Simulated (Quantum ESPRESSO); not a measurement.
# Band extrema and thermoelectric coefficients of Ca2Ge, part 3 of 5

Aim: where do the bands of Ca2Ge have their extrema, how heavy are electrons and holes, and what Seebeck coefficient follows?

Quantum ESPRESSO 7.5; DFT LDA, scalar-relativistic, plane waves, PseudoDojo norm-conserving pseudopotentials.

So far, gap on the ground-state mesh (eV): step 2 (a first look on a coarse mesh) 0.540; step 3 (relaxing the structure) 0.449. The relaxed cell has a = 7.010 Å (conventional setting).

### 4. Ground state

The self-consistent density of the unstrained cell, on which its band runs build.

Contents of scf.in:

```
&control
   calculation = 'scf'
   prefix = 'x'
   outdir = './tmp'
   pseudo_dir = './pseudo'
   tprnfor = .true.
   tstress = .true.
/
&system
   ibrav = 0
   nat = 3
   ntyp = 2
   ecutwfc = 78.0
   occupations = 'fixed'
   nbnd = 19
/
&electrons
   conv_thr = 1.0d-12
   mixing_beta = 0.7
   electron_maxstep = 100
/
ATOMIC_SPECIES
 Ca     40.0780  Ca.upf
 Ge     72.6300  Ge.upf
CELL_PARAMETERS angstrom
     0.000000000    3.505170264    3.505170264
     3.505170264    0.000000000    3.505170264
     3.505170264    3.505170264    0.000000000
ATOMIC_POSITIONS crystal
 Ca     0.750000000   0.750000000   0.750000000
 Ca     0.250000000   0.250000000   0.250000000
 Ge     0.000000000   0.000000000   0.000000000
K_POINTS automatic
 8 8 8 0 0 0
```

Started as:

```console
OMP_NUM_THREADS=1 mpirun -n 4 pw.x -nk 4 -in scf.in > scf.out
```

Log:

```text
[banner, memory and clock lines left out]
Program PWSCF v.7.5

     Message from routine setup:
     using ibrav=0 with symmetry is DISCOURAGED, use correct ibrav instead

     G-vector sticks info

     bravais-lattice index     =            0
     lattice parameter (alat)  =       9.3675  a.u.
     unit-cell volume          =     581.2379 (a.u.)^3
     number of atoms/cell      =            3
     number of atomic types    =            2
     number of electrons       =        34.00
     number of Kohn-Sham states=           19
     kinetic-energy cutoff     =      78.0000  Ry
     charge density cutoff     =     312.0000  Ry
     scf convergence threshold =      1.0E-12
     mixing beta               =       0.7000
     number of iterations used =            8  plain     mixing
     Exchange-correlation= SLA  PW   NOGX NOGC
                           (   1   4   0   0   0   0   0)

     celldm(1)=   9.367485  celldm(2)=   0.000000  celldm(3)=   0.000000
     celldm(4)=   0.000000  celldm(5)=   0.000000  celldm(6)=   0.000000

     crystal axes: (cart. coord. in units of alat)
               a(1) = (   0.000000   0.707107   0.707107 )
               a(2) = (   0.707107   0.000000   0.707107 )
               a(3) = (   0.707107   0.707107   0.000000 )

     reciprocal axes: (cart. coord. in units 2 pi/alat)
               b(1) = ( -0.707107  0.707107  0.707107 )
               b(2) = (  0.707107 -0.707107  0.707107 )
               b(3) = (  0.707107  0.707107 -0.707107 )

     PseudoPot. # 1 for Ca read from file:
     ./pseudo/Ca.upf
     Pseudo is Norm-conserving + core correction, Zval = 10.0
     Using radial grid of 1724 points,  6 beta functions with:
                l(1) =   0
                l(2) =   0
                l(3) =   1
                l(4) =   1
                l(5) =   2
                l(6) =   2

     PseudoPot. # 2 for Ge read from file:
     ./pseudo/Ge.upf
     Pseudo is Norm-conserving + core correction, Zval = 14.0
     Using radial grid of 1524 points,  6 beta functions with:
                l(1) =   0
                l(2) =   0
                l(3) =   1
                l(4) =   1
                l(5) =   2
                l(6) =   2

     atomic species   valence    mass     pseudopotential
     Ca               10.00    40.07800     Ca( 1.00)
     Ge               14.00    72.63000     Ge( 1.00)

     48 Sym. Ops., with inversion, found

   Cartesian axes

     site n.     atom                  positions (alat units)
         1        Ca     tau(   1) = (   1.0606602   1.0606602   1.0606602  )
         2        Ca     tau(   2) = (   0.3535534   0.3535534   0.3535534  )
         3        Ge     tau(   3) = (   0.0000000   0.0000000   0.0000000  )

     number of k points=    29
                       cart. coord. in units 2pi/alat
        k(    1) = (   0.0000000   0.0000000   0.0000000), wk =   0.0039062
        k(    2) = (   0.0883883   0.0883883  -0.0883883), wk =   0.0312500
        k(    3) = (   0.1767767   0.1767767  -0.1767767), wk =   0.0312500
        k(    4) = (   0.2651650   0.2651650  -0.2651650), wk =   0.0312500
        k(    5) = (  -0.3535534  -0.3535534   0.3535534), wk =   0.0156250
        k(    6) = (   0.1767767   0.0000000   0.0000000), wk =   0.0234375
        k(    7) = (   0.2651650   0.0883883  -0.0883883), wk =   0.0937500
        k(    8) = (   0.3535534   0.1767767  -0.1767767), wk =   0.0937500
        k(    9) = (  -0.2651650  -0.4419417   0.4419417), wk =   0.0937500
        k(   10) = (  -0.1767767  -0.3535534   0.3535534), wk =   0.0937500
        k(   11) = (  -0.0883883  -0.2651650   0.2651650), wk =   0.0937500
        k(   12) = (   0.0000000  -0.1767767   0.1767767), wk =   0.0468750
        k(   13) = (   0.3535534   0.0000000   0.0000000), wk =   0.0234375
        k(   14) = (   0.4419417   0.0883883  -0.0883883), wk =   0.0937500
        k(   15) = (  -0.1767767  -0.5303301   0.5303301), wk =   0.0937500
        k(   16) = (  -0.0883883  -0.4419417   0.4419417), wk =   0.0937500
[...]
k(   22) = (   0.3535534   0.1767767   0.0000000), wk =   0.0937500
        k(   23) = (  -0.2651650  -0.4419417   0.6187184), wk =   0.1875000
        k(   24) = (  -0.1767767  -0.3535534   0.5303301), wk =   0.0937500
        k(   25) = (  -0.1767767  -0.5303301   0.7071068), wk =   0.0937500
        k(   26) = (  -0.0883883  -0.4419417   0.6187184), wk =   0.1875000
        k(   27) = (   0.0000000  -0.3535534   0.5303301), wk =   0.0937500
        k(   28) = (  -0.7071068   0.1767767  -0.0000000), wk =   0.0468750
        k(   29) = (  -0.7071068   0.3535534   0.0000000), wk =   0.0234375

     Dense  grid:    54097 G-vectors     FFT dimensions: (  54,  54,  54)

     Initial potential from superposition of free atoms

     starting charge      33.9907, renormalised to      34.0000
     Starting wfcs are   19 randomized atomic wfcs

     per-process dynamical memory:    51.0 Mb

     Self-consistent Calculation

     iteration #  1     ecut=    78.00 Ry     beta= 0.70
     Davidson diagonalization with overlap
     ethr =  1.00E-02,  avg # of iterations =  7.8

     Threshold (ethr) on eigenvalues was too large:
     Diagonalizing with lowered threshold

     Davidson diagonalization with overlap
     ethr =  6.41E-04,  avg # of iterations =  5.2

     total energy              =    -333.26404438 Ry
     estimated scf accuracy    <       0.16035394 Ry

     iteration #  2     ecut=    78.00 Ry     beta= 0.70
     Davidson diagonalization with overlap
     ethr =  4.72E-04,  avg # of iterations =  5.1

     total energy              =    -333.29323204 Ry
     estimated scf accuracy    <       0.06500314 Ry

     iteration #  3     ecut=    78.00 Ry     beta= 0.70
     Davidson diagonalization with overlap
     ethr =  1.91E-04,  avg # of iterations =  4.1

     total energy              =    -333.31087242 Ry
     estimated scf accuracy    <       0.00151186 Ry

     iteration #  4     ecut=    78.00 Ry     beta= 0.70
     Davidson diagonalization with overlap
     c_bands:  1 eigenvalues not converged
     ethr =  4.45E-06,  avg # of iterations = 11.3

     total energy              =    -333.31121690 Ry
     estimated scf accuracy    <       0.00013268 Ry

     iteration #  5     ecut=    78.00 Ry     beta= 0.70
     Davidson diagonalization with overlap
     ethr =  3.90E-07,  avg # of iterations =  5.1

     total energy              =    -333.31126596 Ry
     estimated scf accuracy    <       0.00001773 Ry

     iteration #  6     ecut=    78.00 Ry     beta= 0.70
     Davidson diagonalization with overlap
     ethr =  5.21E-08,  avg # of iterations =  4.0

     total energy              =    -333.31127108 Ry
     estimated scf accuracy    <       0.00000008 Ry

     iteration #  7     ecut=    78.00 Ry     beta= 0.70
     Davidson diagonalization with overlap
     ethr =  2.30E-10,  avg # of iterations =  8.8

     total energy              =    -333.31127130 Ry
     estimated scf accuracy    <       0.00000004 Ry

     iteration #  8     ecut=    78.00 Ry     beta= 0.70
     Davidson diagonalization with overlap
     ethr =  1.15E-10,  avg # of iterations =  3.4

     total energy              =    -333.31127131 Ry
     estimated scf accuracy    <          9.2E-10 Ry

     iteration #  9     ecut=    78.00 Ry     beta= 0.70
     Davidson diagonalization with overlap
     ethr =  2.71E-12,  avg # of iterations =  6.3

     total energy              =    -333.31127131 Ry
     estimated scf accuracy    <          4.8E-10 Ry

     iteration # 10     ecut=    78.00 Ry     beta= 0.70
     Davidson diagonalization with overlap
     ethr =  1.42E-12,  avg # of iterations =  1.0

     total energy              =    -333.31127131 Ry
     estimated scf accuracy    <          3.5E-10 Ry

     iteration # 11     ecut=    78.00 Ry     beta= 0.70
     Davidson diagonalization with overlap
     ethr =  1.02E-12,  avg # of iterations =  4.4

     total energy              =    -333.31127131 Ry
     estimated scf accuracy    <          1.2E-11 Ry

     iteration # 12     ecut=    78.00 Ry     beta= 0.70
     Davidson diagonalization with overlap
     ethr =  1.00E-13,  avg # of iterations =  4.2

     total energy              =    -333.31127131 Ry
     estimated scf accuracy    <          4.9E-12 Ry

     iteration # 13     ecut=    78.00 Ry     beta= 0.70
     Davidson diagonalization with overlap
     ethr =  1.00E-13,  avg # of iterations =  1.9

     End of self-consistent calculation

          k = 0.0000 0.0000 0.0000 (  6735 PWs)   bands (ev):

   -33.6117 -33.5503 -16.1020 -16.1020 -16.1020 -16.0698 -16.0698 -14.9228
   -14.9228 -14.9228 -14.7654 -14.7654 -14.7654  -0.9553   6.0131   6.0131
     6.0131   7.9554   8.3153

          k = 0.0884 0.0884-0.0884 (  6747 PWs)   bands (ev):

   -33.6093 -33.5526 -16.1012 -16.1012 -16.0995 -16.0699 -16.0699 -14.9224
   -14.9179 -14.9179 -14.7738 -14.7721 -14.7721  -0.8723   5.6171   6.0680
     6.0680   8.3666   8.5746

          k = 0.1768 0.1768-0.1768 (  6748 PWs)   bands (ev):

   -33.6025 -33.5591 -16.0994 -16.0994 -16.0936 -16.0700 -16.0700 -14.9175
   -14.9034 -14.9034 -14.7978 -14.7910 -14.7910  -0.6608   5.0387   6.2052
     6.2052   8.5307   8.5307

          k = 0.2652 0.2652-0.2652 (  6772 PWs)   bands (ev):

   -33.5924 -33.5689 -16.0976 -16.0976 -16.0881 -16.0701 -16.0701 -14.9011
   -14.8808 -14.8808 -14.8328 -14.8180 -14.8180  -0.4306   4.6403   6.3487
     6.3487   8.7978   9.4170

          k =-0.3536-0.3536 0.3536 (  6754 PWs)   bands (ev):

   -33.5806 -33.5805 -16.0969 -16.0969 -16.0859 -16.0701 -16.0701 -14.8760
   -14.8656 -14.8592 -14.8592 -14.8414 -14.8414  -0.3285   4.4991   6.4102
     6.4102   8.9793   9.2952

          k = 0.1768 0.0000 0.0000 (  6747 PWs)   bands (ev):

   -33.6086 -33.5532 -16.1006 -16.1006 -16.0992 -16.0701 -16.0698 -14.9307
   -14.9307 -14.8942 -14.8029 -14.7606 -14.7606  -0.8450   5.5156   6.0908
     6.0908   8.3005   8.4023

          k = 0.2652 0.0884-0.0884 (  6758 PWs)   bands (ev):

   -33.6036 -33.5580 -16.0991 -16.0989 -16.0948 -16.0704 -16.0698 -14.9350
   -14.9322 -14.8649 -14.8413 -14.7649 -14.7632  -0.6770   5.0961   6.1606
     6.2032   8.3101   8.5363

          k = 0.3536 0.1768-0.1768 (  6761 PWs)   bands (ev):

   -33.5951 -33.5662 -16.0971 -16.0971 -16.0895 -16.0705 -16.0698 -14.9292
   -14.9210 -14.8812 -14.8325 -14.7857 -14.7789  -0.4523   4.7565   6.1745
     6.3436   8.3673   8.7701

          k =-0.2652-0.4419 0.4419 (  6763 PWs)   bands (ev):

[...]
6.4275   8.4195   9.4806

          k =-0.1768-0.3536 0.3536 (  6753 PWs)   bands (ev):

[...]
6.4014   8.4842   8.9673

          k =-0.0884-0.2652 0.2652 (  6747 PWs)   bands (ev):

[...]
6.2833   8.4890   8.6548

          k = 0.0000-0.1768 0.1768 (  6739 PWs)   bands (ev):

[...]
6.1462   8.4227   8.4411

          k = 0.3536 0.0000 0.0000 (  6811 PWs)   bands (ev):

[...]
6.2806   8.0053   8.6299

          k = 0.4419 0.0884-0.0884 (  6769 PWs)   bands (ev):

[...]
6.3937   7.7912   9.1150

          k =-0.1768-0.5303 0.5303 (  6768 PWs)   bands (ev):

[...]
6.4735   7.7386   9.1117

          k =-0.0884-0.4419 0.4419 (  6756 PWs)   bands (ev):

[...]
6.4716   7.8899   9.3093

          k = 0.0000-0.3536 0.3536 (  6773 PWs)   bands (ev):

[...]
k = 0.5303-0.0000 0.0000 (  6766 PWs)   bands (ev):

[...]
k =-0.0884-0.6187 0.6187 (  6771 PWs)   bands (ev):

[...]
k = 0.0000-0.5303 0.5303 (  6765 PWs)   bands (ev):

[...]
k =-0.7071 0.0000 0.0000 (  6782 PWs)   bands (ev):

[...]
k = 0.3536 0.1768 0.0000 (  6758 PWs)   bands (ev):

[...]
6.2982   8.1814   8.6992

          k =-0.2652-0.4419 0.6187 (  6760 PWs)   bands (ev):

[...]
6.3918   8.0533   8.9609

          k =-0.1768-0.3536 0.5303 (  6758 PWs)   bands (ev):

[...]
6.4287   7.9889   9.1382

          k =-0.1768-0.5303 0.7071 (  6780 PWs)   bands (ev):

[...]
6.3855   7.5771   8.9163

          k =-0.0884-0.4419 0.6187 (  6762 PWs)   bands (ev):

   -33.5843 -33.5765 -16.0933 -16.0908 -16.0879 -16.0713 -16.0699 -14.9943
   -14.9755 -14.9022 -14.8102 -14.7408 -14.7336  -0.1701   4.9055   5.5895
     6.3671   7.5868   9.0400

          k = 0.0000-0.3536 0.5303 (  6758 PWs)   bands (ev):

   -33.5834 -33.5774 -16.0941 -16.0906 -16.0886 -16.0709 -16.0701 -14.9904
   -14.9591 -14.8612 -14.8520 -14.7605 -14.7309  -0.1999   5.0551   5.3939
     6.3912   7.7513   9.1645

          k =-0.7071 0.1768-0.0000 (  6768 PWs)   bands (ev):

   -33.5875 -33.5732 -16.0923 -16.0915 -16.0866 -16.0717 -16.0697 -15.0101
   -14.9812 -14.9411 -14.7701 -14.7328 -14.7227  -0.1412   4.6567   6.0417
     6.3400   7.3244   8.6655

          k =-0.7071 0.3536 0.0000 (  6740 PWs)   bands (ev):

   -33.5804 -33.5804 -16.0923 -16.0892 -16.0892 -16.0713 -16.0700 -15.0015
   -14.9899 -14.8561 -14.8561 -14.7310 -14.7245  -0.1402   5.2457   5.2457
     6.2190   7.5854   9.1195

     highest occupied, lowest unoccupied level (ev):     6.5487    6.9977

!    total energy              =    -333.31127131 Ry
     estimated scf accuracy    <          8.1E-14 Ry

     The total energy is the sum of the following terms:
     one-electron contribution =    -172.12536905 Ry
     hartree contribution      =      98.26300170 Ry
     xc contribution           =     -72.04653134 Ry
     ewald contribution        =    -187.40237263 Ry

     convergence has been achieved in  13 iterations

     Forces acting on atoms (cartesian axes, Ry/au):

     atom    1 type  1   force =     0.00000000   -0.00000000   -0.00000000
     atom    2 type  1   force =     0.00000000    0.00000000    0.00000000
     atom    3 type  2   force =    -0.00000000   -0.00000000    0.00000000

     Total force =     0.000000     Total SCF correction =     0.000000

     Computing stress (Cartesian axis) and pressure

          total   stress  (Ry/bohr**3)                   (kbar)     P=       -0.06
  -0.00000041  -0.00000000  -0.00000000           -0.06       -0.00       -0.00
  -0.00000000  -0.00000041  -0.00000000           -0.00       -0.06       -0.00
  -0.00000000  -0.00000000  -0.00000041           -0.00       -0.00       -0.06

     XML data file, charge density, pseudopotentials, collected wavefunctions
```

Wall time 30 s (4 MPI ranks of Arm Neoverse V2, shared host); peak memory 0.11 GiB.

At this level the gap is 0.45 eV on the k-mesh of the self-consistent run, which can miss the band edges.

(Continued in part 4 of 5.)

[Launcher and loader lines and one remark on files are left out of these logs.]

[Logs are printed without paths, hosts, clocks, repeated set-up lines and the standing remarks that a program may print on its own settings, such as how far it seeks lower states.]

[Hosts, paths, dates, database ids (printed as entryN), source tags and the programs' standing remarks are cut or masked in the printed files.]
